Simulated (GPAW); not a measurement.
# How HfS2 absorbs and reflects light

Wanted: where HfS2 starts to absorb, how strongly, and its refractive index.

Main program and level: GPAW 26.7.0; DFT, PBE, plane-wave PAW (GPAW data sets), scalar-relativistic, RPA, optical limit.

Report form: the programs' logs are mostly left out.

### 1. The structure

The structure is trigonal, space group P-3m1 (No. 164). Conventional cell: a = 3.640 Å, b = 3.640 Å, c = 6.056 Å, α = 90.00°, β = 90.00°, γ = 120.00°. Nearest to Hf lie 6 S at 2.54 Å. Nearest to S lie 3 Hf at 2.54 Å. Farther neighbours and most contacts between anions are not listed.

Structure file:

```
Hf S
1.0
     3.63966    0.00000    0.00000
    -1.81983    3.15204    0.00000
     0.00000    0.00000    6.05556
Hf S
1 2
Direct
  0.00000 0.00000 0.00000
  0.33333 0.66667 0.23605
  0.66667 0.33333 0.76395
```

### 2. Ground state

First the ground state: is it a metal or has it a gap?

This step: DFT, PBE, plane-wave PAW (GPAW data sets), scalar-relativistic, ground state (GPAW 26.7.0).

The input, gs.py:

```python
from ase import Atoms
from ase.dft.bandgap import bandgap
from gpaw import GPAW, PW, FermiDirac

atoms = Atoms(['Hf', 'S', 'S'],
              cell=[[3.639664180000, 0.000000000000, 0.000000000000],
                    [-1.819832090000, 3.152041641100, 0.000000000000],
                    [0.000000000000, 0.000000000000, 6.055562470000]],
              scaled_positions=[[0.000000000000, 0.000000000000, 0.000000000000],
                                [0.333333333300, 0.666666666700, 0.236047950000],
                                [0.666666666700, 0.333333333300, 0.763952050000]],
              pbc=[True, True, True])
atoms.calc = GPAW(mode=PW(500), xc='PBE', kpts={'size': (9, 9, 4), 'gamma': True},
                  occupations=FermiDirac(0.05), maxiter=150, txt='gs.txt')
print('energy (eV)', atoms.get_potential_energy())
print('Fermi level (eV)', atoms.calc.get_fermi_level())
print('valence electrons', atoms.calc.get_number_of_electrons())
print('gap (eV)', bandgap(atoms.calc, output=None)[0])
print('direct gap (eV)', bandgap(atoms.calc, direct=True, output=None)[0])
atoms.calc.write('gs.gpw')
```

The run is started by

```console
$ OMP_NUM_THREADS=1 python gs.py
```

It took 19 s on 1 thread of Arm Neoverse V1, shared host; peak memory 0.17 GiB.

This step gave:

- energy: -20.42 eV
- Fermi energy: 5.424 eV
- gap on the k-mesh: 1.216 eV
- direct gap on the mesh: 1.990 eV
- electrons: 24

There is a gap, 1.22 eV on this mesh (points off the mesh can give less), so no carriers' term is needed.

### 3. Bands for the response

The response needs many more empty bands than the density does.

This step: DFT, PBE, plane-wave PAW (GPAW data sets), scalar-relativistic, bands at fixed density (GPAW 26.7.0).

The input, nscf.py:

```python
from ase.dft.bandgap import bandgap
from gpaw import GPAW, FermiDirac

calc = GPAW('gs.gpw').fixed_density(kpts={'size': (12, 12, 5), 'gamma': True}, nbands=51, convergence={'bands': 45},
                                    occupations=FermiDirac(0.001), txt='nscf.txt')
print('gap (eV)', bandgap(calc, output=None)[0])
print('direct gap (eV)', bandgap(calc, direct=True, output=None)[0])
print('top band over the Fermi level (eV)', min(calc.get_eigenvalues(kpt=k)[44] for k in range(len(calc.get_ibz_k_points()))) - calc.get_fermi_level())
calc.write('full.gpw', mode='all')
```

The run is started by

```console
$ OMP_NUM_THREADS=1 python nscf.py
```

Elapsed: 2.1 min, on 1 thread; peak memory 0.3 GiB.

Read-outs, printed or worked out from the files:

| Item | Value |
| --- | --- |
| gap on the k-mesh | 1.220 eV |
| direct gap on the mesh | 1.925 eV |

### 4. Dielectric function, RPA

Local fields let the induced charge screen the field inside the cell, which as a rule lowers ε, most along directions where the density is uneven.

This step: DFT, PBE, plane-wave PAW (GPAW data sets), scalar-relativistic, RPA, optical limit (GPAW 26.7.0).

The input, df.py:

```python
from gpaw.response.df import DielectricFunction

df = DielectricFunction('full.gpw', frequencies={'type': 'nonlinear', 'domega0': 0.03, 'omega2': 8},
                        ecut=50,
                        eta=0.15,
                        nbands=45,
                        txt='df.txt')
for direction in ['x', 'z']:
    df.get_dielectric_function(xc='RPA', direction=direction, filename=f'df_{direction}.csv')
```

The run is started by

```console
$ OMP_NUM_THREADS=1 python df.py
```

Run time: 18 s. Hardware: 1 thread; peak memory 0.31 GiB.

Read-outs, printed or worked out from the files:

* electronic dielectric constant ε∞, mean over x, y and z (by symmetry where fewer were run): 7.055
* main peak of Im epsilon, first axis: 2.590 eV

Values under the direct gap are tails of Lorentzian lines. Im ε against photon energy; read off at these points:

```
photon energy (eV)  E ∥ x   E ∥ z
              0.00      0       0
              0.50  0.102  0.0194
              1.00  0.257  0.0483
              1.50  0.640   0.123
              2.00   3.20   0.712
              2.50   12.6    1.39
              2.59   13.6    1.24
              3.00   9.76    1.29
              3.50   4.43   0.956
              4.00   3.28    1.36
              4.50   3.64   0.893
              5.00   4.26    1.20
              5.50   6.84    1.70
              6.00   7.19    1.85
              6.33   8.04    1.67
              6.50   7.75    1.73
              7.00   6.93    2.07
              7.50   5.19    2.73
              8.00   4.24    3.51
              8.50   3.99    3.70
              9.00   3.49    3.80
              9.50   3.29    4.41
              9.89   3.19    5.50
             10.00   3.08    5.13
             10.50   2.24    4.14
             11.00   1.52    3.81
             11.50   1.19    2.86
             12.00   1.24    2.06
             12.50   1.29    1.66
             13.00   1.30    1.70
             13.50   1.39    1.66
```

Re ε against photon energy:

```
photon energy (eV)    E ∥ x   E ∥ z
               0.0     8.58    4.01
               0.5     8.74    4.04
               1.0     9.30    4.14
               1.5     10.6    4.39
               2.0     13.9    4.86
               2.5     11.3    4.00
               3.0     4.40    4.02
               3.5    0.378    3.70
               4.0     3.56    3.67
               4.5     5.06    3.80
               5.0     5.63    4.11
               5.5     5.06    3.96
               6.0     3.72    3.64
               6.5     1.15    4.03
               7.0   0.0514    4.08
               7.5   -0.829    4.37
               8.0   -0.431    3.79
               8.5   -0.572    3.18
               9.0   -0.889    3.10
               9.5   -0.689    2.89
              10.0    -1.10   0.939
              10.5    -1.30   0.654
              11.0    -1.18  -0.319
              11.5   -0.569  -0.595
              12.0   -0.249  -0.484
              12.5  -0.0709  0.0491
              13.0   0.0659   0.285
              13.5   0.0378   0.588
```

Values under the direct gap are tails of Lorentzian lines. Table of loss function −Im 1/ε at q → 0 by energy loss; read off at these points:

```
energy loss (eV)    E ∥ x    E ∥ z
           0.000        0        0
           0.250   6.5e-4   5.7e-4
           0.500  0.00134  0.00119
           0.750  0.00209  0.00190
           1.000  0.00297  0.00281
           1.250  0.00408  0.00411
           1.500  0.00564  0.00638
           1.750  0.00843   0.0121
           2.000   0.0157   0.0295
           2.250   0.0269   0.0554
           2.500   0.0441   0.0776
           2.750   0.0788   0.0660
           3.000   0.0851   0.0724
           3.250    0.107   0.0979
           3.500    0.224   0.0653
           3.594    0.249   0.0657
           3.750    0.198   0.0745
           4.000    0.140   0.0887
           4.250    0.117   0.0756
           4.500   0.0936   0.0585
           4.750    0.104   0.0605
           5.000   0.0854   0.0655
           5.250   0.0860   0.0767
           5.500   0.0945   0.0913
           5.750    0.110   0.0946
           6.000    0.110    0.111
           6.250    0.113   0.0951
           6.500    0.126   0.0902
           6.750    0.146   0.0965
           7.000    0.144   0.0991
           7.250    0.161   0.0951
           7.500    0.188    0.103
           7.750    0.212    0.113
           8.000    0.233    0.132
           8.250    0.233    0.144
           8.500    0.246    0.155
           8.750    0.247    0.161
           9.000    0.269    0.158
           9.250    0.298    0.161
           9.500    0.291    0.159
           9.750    0.291    0.157
          10.000    0.288    0.189
          10.250    0.287    0.222
          10.500    0.334    0.236
          10.750    0.354    0.226
          11.000    0.412    0.261
          11.250    0.537    0.279
          11.500    0.682    0.335
          11.750    0.757    0.366
          12.000    0.776    0.461
          12.250    0.830    0.548
          12.500    0.773    0.601
          12.750    0.818    0.574
          13.000    0.770    0.572
          13.250    0.727    0.576
          13.500    0.721    0.536
          13.750    0.739    0.456
```

Table of refractive index n and extinction k by photon energy:

```
photon energy (eV)  n, E ∥ x  k, E ∥ x  n, E ∥ z  k, E ∥ z
                 0      2.93         0      2.00         0
                 1      3.05    0.0421      2.04    0.0119
                 2      3.75     0.426      2.21     0.161
                 3      2.75      1.78      2.03     0.318
                 4      2.05     0.801      1.95     0.348
                 5      2.52     0.846      2.05     0.293
                 6      2.43      1.48      1.97     0.471
                 7      1.87      1.85      2.08     0.498
                 8      1.38      1.53      2.12     0.829
                 9      1.16      1.50      2.00     0.950
                10      1.04      1.48      1.75      1.46
                11     0.611      1.24      1.32      1.44
                12     0.712     0.869     0.903      1.14
                13     0.825     0.784      1.00     0.849
```

Values under the direct gap are tails of Lorentzian lines. Im ε, E ∥ x against photon energy; read off at these points:

```
photon energy (eV)  without local fields  with local fields
              0.00                     0                  0
              0.50                 0.121              0.102
              1.00                 0.307              0.257
              1.50                 0.779              0.640
              2.00                  4.09               3.20
              2.50                  15.5               12.6
              2.59                  15.9               13.6
              3.00                  10.9               9.76
              3.50                  4.24               4.43
              4.00                  3.50               3.28
              4.50                  4.01               3.64
              5.00                  4.96               4.26
              5.50                  8.06               6.84
              6.00                  8.18               7.19
              6.23                  8.83               7.97
              6.33                  8.72               8.04
              6.50                  8.14               7.75
              7.00                  7.08               6.93
              7.50                  5.15               5.19
              8.00                  4.40               4.24
              8.50                  4.25               3.99
              9.00                  3.73               3.49
              9.50                  3.71               3.29
             10.00                  3.52               3.08
             10.50                  2.66               2.24
             11.00                  1.94               1.52
             11.50                  1.79               1.19
             12.00                  2.00               1.24
             12.50                  2.04               1.29
             13.00                  2.02               1.30
             13.50                  1.91               1.39
```

At chosen wavelengths:

```
wavelength (nm)   n x    k x  R (%) x   1/α x   n z    k z  R (%) z   1/α z
           1550  3.00  0.031     25.0  4.0 µm  2.02  0.009     11.4   14 µm
           1064  3.10  0.055     26.3  1.5 µm  2.05  0.016     11.9  5.4 µm
            800  3.29  0.108     28.6  587 nm  2.11  0.033     12.7  1.9 µm
            633  3.71  0.362     33.5  139 nm  2.21  0.139     14.3  362 nm
            532  3.94  1.189     39.0   36 nm  2.14  0.336     14.2  126 nm
            308  2.06  0.803     17.7   31 nm  1.93  0.352     11.4   70 nm
            193  2.20  1.808     34.9  8.5 nm  2.03  0.417     13.2   37 nm
```

Below the direct gap, k and the depth come from the tails of the Lorentzian lines, not from transitions.

Rows near the edge hang on the gap, which this functional as a rule makes too small, and phonon-assisted absorption is left out.

### 5. What came out

| Quantity | Value |
| --- | --- |
| electronic dielectric constant ε∞, mean over x, y and z (by symmetry where fewer were run) (RPA) | 7.06 |
| main peak of Im epsilon, first axis | 2.59 eV |

**Reading.** At this level (PBE, RPA) HfS2 has a mean ε∞ = 7.06 and n = 3.00 at 1550 nm (E ∥ x), and Im ε peaks at 2.6 eV (E ∥ x). On the mesh the gap is 1.22 eV and the least direct gap 1.92 eV, so on this mesh the band edges lie at different points. Local fields change the static value along x from 9.53 to 8.58 (-10 %). Distinct maxima of Im ε, read by a parabola through the highest points, lie at 2.59 eV (14), 3.12 eV (10) and 6.34 eV (8.0) for E ∥ x. The static values by axis are 8.58 (x), 4.01 (z). Excitons and phonon-assisted transitions are missing; PBE gaps are as a rule too small, which pulls the onset down and ε∞ up. Spin-orbit coupling is left out although heavy atoms are present. The sum runs over mesh points, so small or evenly spaced maxima can still be ripples of the mesh. In this version of GPAW the matrix elements of the optical limit are incomplete, which can lower ε − 1 by up to a tenth where first-row anions or d states rule, and shift it by more in d metals.

[Machine, clock and banner lines and Python warnings are left out of the logs.]

[Logs are printed without paths, hosts, clocks, repeated set-up lines and the standing remarks that a program may print on its own settings, such as how far it seeks lower states.]

[Hosts, paths, dates, database ids (printed as entryN), source tags and the programs' standing remarks are cut or masked in the printed files.]
